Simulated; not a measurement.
# Au in place of Ag at several sites of InAgP2S6(010) slab (80 atoms), part 3 of 3

At which site of InAgP2S6(010) slab (80 atoms) does Au in place of Ag cost least, and what about the site decides it?

Kohn-Sham DFT, PBE, PAW (set soft_1), plane waves.

The cell: 8 In, 8 Ag, 16 P and 48 S. Only the Γ point is sampled, in a cell whose shortest periodic width is 12 Å. 26 of the 80 atoms are held fixed where they were built.

So far. Step 3 (Relaxation): The relaxation converged after 8 steps, 3.62 eV below its start, with a largest force component of 0.033 eV/Å on the free atoms. Step 5 (Au on a site of Ag, site Ag64): The relaxation converged after 9 steps, 0.200 eV below its start, with a largest force component of 0.039 eV/Å on the free atoms.

**6. Au on a site of Ag, site Ag44**

The site has 6 bonded neighbours (S6) at 2.79 Å on average. 

input.yaml

```yaml
crystal:
  lattice:
    - [12.364, 0.0, 0.0]
    - [0.0, 12.957, 0.0]
    - [0.0, 0.0, 23.17475]
  atoms:
    [... atom lines 1 to 40 left out ...]
    - { symbol: In, position: [0.99029, 0.74968, 0.31077] }
    - { symbol: In, position: [0.98502, 0.24944, 0.30993] }
    - { symbol: Ag, position: [0.73196, 0.75117, 0.38705] }
    - { symbol: Au, position: [0.99094, 0.25198, 0.46641] }
    - { symbol: P, position: [0.981, 0.83217, 0.46277] }
    - { symbol: P, position: [0.98984, 0.66025, 0.46068] }
    - { symbol: P, position: [0.74109, 0.16621, 0.3843] }
    [... atom lines 48 to 80 left out ...]
kpoints:
  mp_grid: { grid: [1, 1, 1] }
hamiltonian:
  xc: pbe
  pseudopotentials: { kind: paw, paw: { folder: soft_1 } }
scf:
  occupations: { method: gaussian, width: 0.05 }
output:
  forces: true
  eigenvalues: true
relax:
  f_tol: 0.05
  max_steps: 90
  constraints:
    - { sites: [0, 1, 2, 6, 7, 8, 9, 12, 13, 15, 16, 17, 19, 40, 41, 42, 46, 47, 48, 49, 52, 53, 55, 56, 57, 59], fix: xyz }
```

Launch:

```console
$ dft run input.yaml --threads 4 --pin off --max-ram 15872MiB --backend cpu --events-out ev --progress --plain --runs-dir out
```

Numbers of over 12 decimals in the logs are rounded to 6 here.

Log:

```text
[...]
Crystal: 80 atoms, lattice volume = 3712.603 Å³
Basis set: ecut = 420 eV, 72567 PW (Γ), exchange–correlation on 180×180×320 points (8 copies of the dense FFT grid, shifted against one another)
Bands: 392, of which v1, the nominal top of the filled ones, is band 312 counted from 1 (311 counted from 0)
Symmetry: 1 space group operations
[...]
k-points: 1
[...]
SCF iter   1: F=—  HF=-166485.175825 eV  |F-HF|=—  |Δ(HF+E_count)|=         —  Δρ=3.75e-2  dr2=1.00e2  ethr=3.10e-3  ⟨swp⟩=8.0  Hψ=2135  notcnv=0  defer=29
[...]
SCF iter  16: F=—  HF=-166467.763514 eV  |F-HF|=—  |Δ(HF+E_count)|=   2.37e-6  Δρ=3.56e-5  dr2=1.19e-4  ethr=6.98e-8  ⟨swp⟩=2.0  Hψ=446  notcnv=0  defer=70
SCF iter  17: F=-166467.763479 eV  HF=-166467.763510 eV  |F-HF|=3.07e-5  |Δ(HF+E_count)|=   4.36e-6  Δρ=2.29e-5  dr2=4.15e-5  ethr=1.00e-8  ⟨swp⟩=19.0  Hψ=2701  notcnv=0
SCF 1 converged in 17 iterations: F = -166467.763479 eV  dr2 = 4.15e-5
[...]
relax step   1: F+E_penalty+E_count = -166467.76347935 eV  Δ(F+E_penalty+E_count) = +0.000e0 eV  max|allowed force component| = 2.311e-1 eV/Å  Δτ_max = 0.0000 Å  (17 SCF iters, dr2 threshold 6.25e-5 eV, accepted)
[...]
relax step   2: F+E_penalty+E_count = -166467.78986032 eV  Δ(F+E_penalty+E_count) = -2.638e-2 eV  max|allowed force component| = 8.841e-2 eV/Å  Δτ_max = 0.0748 Å  (13 SCF iters, dr2 threshold 3.34e-6 eV, accepted)
[...]
relax step   3: F+E_penalty+E_count = -166467.80032414 eV  Δ(F+E_penalty+E_count) = -1.046e-2 eV  max|allowed force component| = 4.408e-2 eV/Å  Δτ_max = 0.0340 Å  (15 SCF iters, accepted)
[...]
relax step   4: F+E_penalty+E_count = -166467.80704373 eV  Δ(F+E_penalty+E_count) = -6.720e-3 eV  max|allowed force component| = 4.002e-2 eV/Å  Δτ_max = 0.0692 Å  (16 SCF iters, accepted)
SCF converged after 16 iterations
Free energy (F): -166467.807044 eV
[...]
Internal energy: -166467.711864 eV  (E = F + TS)
E sigma→0 (E₀):  -166467.759454 eV
Entropy (-TS):   -0.095180 eV (-1.190 meV/atom)
Fermi energy:    0.025227 eV
[...]
Σ components = -166467.807044   (vs F -166467.807044, Δ=0.00e0)
--- Forces (eV/Å), atoms counted from 1 ---
  atom   1  In     0.12116698    -0.04341498     0.27855771
  atom   2  In     0.37757683     0.20423989     0.45549041
  atom   3  Ag     0.01034735    -0.07958785    -1.15005537
  atom   4  Ag     0.01232325    -0.00184349     0.00540278
[...]
atom  80  S      0.00321831     0.00323505     0.01291270
  max |Σ_I F_I| component: 4.09e-5 eV/Å
--- Band table (eV) ---
[...]
--- Relaxed structure (4 steps of the walk, 4 accepted, 0 SCFs on fresh bases) ---
  F+E_penalty+E_count = -166467.80704373 eV   max|allowed force component| = 4.002e-2 eV/Å
  atoms:
    - { symbol: In, position: [0.4867, 0.750100, 0.30946] }
    - { symbol: In, position: [0.47833, 0.248130, 0.308390] }
    - { symbol: Ag, position: [0.23684, 0.754510, 0.387190] }
    - { symbol: Ag, position: [0.493586, 0.247670, 0.464069] }
[...]
- { symbol: S, position: [0.579376, 0.374727, 0.548954] }
```

Run time: 4.1 min. Hardware: 4 threads of Arm Neoverse V1, shared host; peak memory 4.5 GiB.

The relaxation converged after 4 steps, 0.0436 eV below its start, with a largest force component of 0.040 eV/Å on the free atoms.

**7. Au on a site of Ag, site Ag23**

The site has 6 bonded neighbours (S6) at 2.69 Å on average. 

input.yaml, the sections that differ from step 6:

```yaml
crystal:
  lattice:
    - [12.364, 0.0, 0.0]
    - [0.0, 12.957, 0.0]
    - [0.0, 0.0, 23.17475]
  atoms:
    [... atom lines 1 to 19 left out ...]
    - { symbol: S, position: [0.31645, 0.38124, 0.31389] }
    - { symbol: In, position: [0.23662, 0.74617, 0.54752] }
    - { symbol: In, position: [0.23955, 0.24584, 0.54781] }
    - { symbol: Au, position: [0.48555, 0.74743, 0.61366] }
    - { symbol: Ag, position: [0.24085, 0.24722, 0.68454] }
    - { symbol: P, position: [0.22199, 0.83168, 0.69609] }
    - { symbol: P, position: [0.25284, 0.65806, 0.69628] }
    [... atom lines 27 to 80 left out ...]
# kpoints, hamiltonian, scf, output, relax: as in step 6
```

Log:

```text
[...]
Crystal: 80 atoms, lattice volume = 3712.603 Å³
Basis set: ecut = 420 eV, 72567 PW (Γ), exchange–correlation on 180×180×320 points (8 copies of the dense FFT grid, shifted against one another)
Bands: 392, of which v1, the nominal top of the filled ones, is band 312 counted from 1 (311 counted from 0)
Symmetry: 1 space group operations
[...]
k-points: 1
[...]
SCF iter   1: F=—  HF=-166486.121004 eV  |F-HF|=—  |Δ(HF+E_count)|=         —  Δρ=3.77e-2  dr2=8.76e1  ethr=3.10e-3  ⟨swp⟩=9.0  Hψ=2275  notcnv=0  defer=19
[...]
SCF iter  21: F=—  HF=-166468.481423 eV  |F-HF|=—  |Δ(HF+E_count)|=   6.41e-6  Δρ=2.89e-5  dr2=7.97e-5  ethr=2.60e-8  ⟨swp⟩=1.0  Hψ=322  notcnv=0  defer=68
SCF iter  22: F=-166468.481395 eV  HF=-166468.481419 eV  |F-HF|=2.38e-5  |Δ(HF+E_count)|=   4.37e-6  Δρ=1.99e-5  dr2=3.62e-5  ethr=1.00e-8  ⟨swp⟩=18.0  Hψ=2395  notcnv=0
SCF 1 converged in 22 iterations: F = -166468.481395 eV  dr2 = 3.62e-5
[...]
relax step   1: F+E_penalty+E_count = -166468.48139495 eV  Δ(F+E_penalty+E_count) = +0.000e0 eV  max|allowed force component| = 4.439e-1 eV/Å  Δτ_max = 0.0000 Å  (22 SCF iters, dr2 threshold 6.25e-5 eV, accepted)
[...]
relax step   2: F+E_penalty+E_count = -166468.56425545 eV  Δ(F+E_penalty+E_count) = -8.286e-2 eV  max|allowed force component| = 3.815e-1 eV/Å  Δτ_max = 0.1618 Å  (10 SCF iters, dr2 threshold 1.23e-5 eV, accepted)
[...]
relax step   3: F+E_penalty+E_count = -166468.60420824 eV  Δ(F+E_penalty+E_count) = -3.995e-2 eV  max|allowed force component| = 1.617e-1 eV/Å  Δτ_max = 0.0669 Å  (9 SCF iters, dr2 threshold 9.10e-6 eV, accepted)
relax step   4: F+E_penalty+E_count = -166468.62244181 eV  Δ(F+E_penalty+E_count) = -1.823e-2 eV  max|allowed force component| = 6.579e-2 eV/Å  Δτ_max = 0.0550 Å  (9 SCF iters, dr2 threshold 4.70e-6 eV, accepted)
relax step   5: F+E_penalty+E_count = -166468.64194500 eV  Δ(F+E_penalty+E_count) = -1.950e-2 eV  max|allowed force component| = 1.604e-1 eV/Å  Δτ_max = 0.1629 Å  (14 SCF iters, accepted)
relax step   6: F+E_penalty+E_count = -166468.64792278 eV  Δ(F+E_penalty+E_count) = -5.978e-3 eV  max|allowed force component| = 1.160e-1 eV/Å  Δτ_max = 0.0424 Å  (8 SCF iters, dr2 threshold 4.26e-6 eV, accepted)
relax step   7: F+E_penalty+E_count = -166468.64948343 eV  Δ(F+E_penalty+E_count) = -1.561e-3 eV  max|allowed force component| = 8.141e-2 eV/Å  Δτ_max = 0.0337 Å  (7 SCF iters, dr2 threshold 7.05e-6 eV, accepted)
relax step   8: F+E_penalty+E_count = -166468.65283563 eV  Δ(F+E_penalty+E_count) = -3.352e-3 eV  max|allowed force component| = 4.043e-2 eV/Å  Δτ_max = 0.0358 Å  (9 SCF iters, dr2 threshold 3.26e-6 eV, accepted)
[...]
relax step   9: F+E_penalty+E_count = -166468.65283669 eV  Δ(F+E_penalty+E_count) = -1.056e-6 eV  max|allowed force component| = 4.041e-2 eV/Å  Δτ_max = 0.0000 Å  (6 SCF iters, accepted)
SCF converged after 6 iterations
Free energy (F): -166468.652837 eV
[...]
Internal energy: -166468.553444 eV  (E = F + TS)
E sigma→0 (E₀):  -166468.603140 eV
Entropy (-TS):   -0.099393 eV (-1.242 meV/atom)
Fermi energy:    0.018765 eV
[...]
Σ components = -166468.652837   (vs F -166468.652837, Δ=0.00e0)
--- Forces (eV/Å), atoms counted from 1 ---
  atom   1  In     0.12921638    -0.04513714     0.19472654
  atom   2  In     0.35780235     0.25134795     0.72905737
  atom   3  Ag    -0.02688537    -0.07942883    -1.19545034
  atom   4  Ag    -0.00087007    -0.00246427     0.00044730
[...]
atom  80  S      0.00281454    -0.00288492     0.00153504
  max |Σ_I F_I| component: 1.97e-5 eV/Å
--- Band table (eV) ---
[...]
--- Relaxed structure (9 steps of the walk, 9 accepted, 0 SCFs on fresh bases) ---
  F+E_penalty+E_count = -166468.65283669 eV   max|allowed force component| = 4.041e-2 eV/Å
  atoms:
    - { symbol: In, position: [0.4867, 0.750100, 0.30946] }
    - { symbol: In, position: [0.47833, 0.248130, 0.308390] }
    - { symbol: Ag, position: [0.23684, 0.754510, 0.387190] }
    - { symbol: Ag, position: [0.492083, 0.245836, 0.463751] }
[...]
- { symbol: S, position: [0.577327, 0.373219, 0.548974] }
```

It took 7.7 min on 4 threads; peak memory 4.5 GiB; 30 min of CPU time.

The relaxation converged after 9 steps, 0.171 eV below its start, with a largest force component of 0.040 eV/Å on the free atoms.

**8. Au on a site of Ag, site Ag24**

The site has 4 bonded neighbours (S4) at 2.62 Å on average. 

Input and log are left out; they have the form of those shown for this kind of step.

Elapsed: 5.3 min, on 4 threads of Arm Neoverse V1, shared host; peak memory 4.5 GiB; 21 min of CPU time.

The relaxation converged after 5 steps, 0.158 eV below its start, with a largest force component of 0.047 eV/Å on the free atoms.

The surroundings of the Au atom, after relaxation, nearest first, numbered as they follow in the input and with coordinates relative to it.

| atom | x | y | z | distance (Å) | bonds | Fx | Fy | Fz (eV/Å) |
| --- | --- | --- | --- | --- | --- | --- | --- | --- |
| Au24 | 0.00 | 0.00 | 0.00 | 0.00 | 4 | 0.00 | 0.00 | -0.05 |
| S39 | -1.86 | 1.47 | 0.42 | 2.41 | 2 | -0.01 | 0.03 | -0.02 |
| S35 | 1.86 | -1.50 | 0.38 | 2.41 | 2 | 0.01 | -0.03 | -0.02 |
| S38 | 1.32 | 1.88 | -1.29 | 2.63 | 3 | -0.03 | -0.01 | 0.04 |
| S37 | -1.34 | -1.88 | -1.30 | 2.64 | 3 | 0.03 | 0.01 | 0.03 |
| In22 | -0.02 | -0.01 | -3.10 | 3.10 | 6 | 0.00 | 0.00 | -0.01 |
| P68 | -2.97 | 1.08 | -1.25 | 3.40 | 4 | 0.01 | 0.00 | 0.01 |
| P27 | 2.97 | -1.07 | -1.29 | 3.41 | 4 | -0.01 | 0.01 | 0.01 |
| P28 | 3.25 | 1.17 | -1.17 | 3.65 | 4 | 0.02 | -0.02 | 0.02 |
| P67 | -3.26 | -1.15 | -1.18 | 3.66 | 4 | -0.02 | 0.02 | 0.02 |

The column of bonds counts only the pairs S-P within 2.48 Å, S-In within 3.27 Å, S-Ag within 3.33 Å, S-Au within 2.82 Å, P-P within 2.42 Å; other neighbours, such as metal atoms beside each other in a compound, aren't counted, and periodic images can show an atom twice.

Atoms held fixed keep their forces.

The largest move is 0.17 Å, by S39.

**9. Au on a site of Ag, site Ag4**

The site has 6 bonded neighbours (S6) at 2.79 Å on average. 

Input and log are left out; they have the form of those shown for this kind of step.

The job ended after 9.1 min (4 threads of Arm Neoverse V1, shared host; peak memory 4.5 GiB; 36 min of CPU time).

The relaxation converged after 10 steps, 0.0826 eV below its start, with a largest force component of 0.043 eV/Å on the free atoms.

**10. The sites compared**

All these cells hold the same atoms, so their energies can be compared with no chemical potential.

| site | neighbours | mean distance (Å) | atoms within 6 Å | energy over the best site (eV) | before relaxation (eV) | gain on relaxing (eV) |
| --- | --- | --- | --- | --- | --- | --- |
| Ag23 | S6 | 2.69 | 34 | 0.00 | 0.00 | 0.17 |
| Ag64 | S4 | 2.61 | 27 | 0.23 | 0.26 | 0.20 |
| Ag24 | S4 | 2.62 | 27 | 0.29 | 0.27 | 0.16 |
| Ag4 | S6 | 2.79 | 40 | 0.80 | 0.71 | 0.08 |
| Ag44 | S6 | 2.79 | 41 | 0.85 | 0.72 | 0.04 |

Neighbours are those of the relaxed host within 3.33 Å (S-Ag); other pairs aren't counted.

**11. What came out**

The cheapest site is Ag23 (6 neighbours, S6); the dearest, Ag44 (6 neighbours, S6), costs 0.85 eV more. By coordination the energies over the best site are 0.23 to 0.29 eV with 4 neighbours and 0.00 to 0.85 eV with 6 neighbours. Sites with the same first shell differ by up to 0.85 eV, from their geometry, farther neighbours or the strain of the held atoms. Relaxation gains 0.044 to 0.20 eV and leaves the best site the same.

Caveats: Defects are neutral and interact with their images. Held atoms near a site can't respond, which biases energies and gains. Only 5 of the 8 Ag sites were tried; unless symmetry makes the others alike to these, a cheaper one may exist. The slab bears a dipole and has periodic images along its normal, so a spurious field crosses the vacuum. 26 atoms were held in place, and force statistics include the forces on them.

The DFT runs together took 43 min of wall time.

[Logs are printed without paths, hosts, clocks, repeated set-up lines and the standing remarks that a program may print on its own settings, such as how far it seeks lower states.]

[Hosts, paths, dates, database ids (printed as entryN), source tags and the programs' standing remarks are cut or masked in the printed files.]
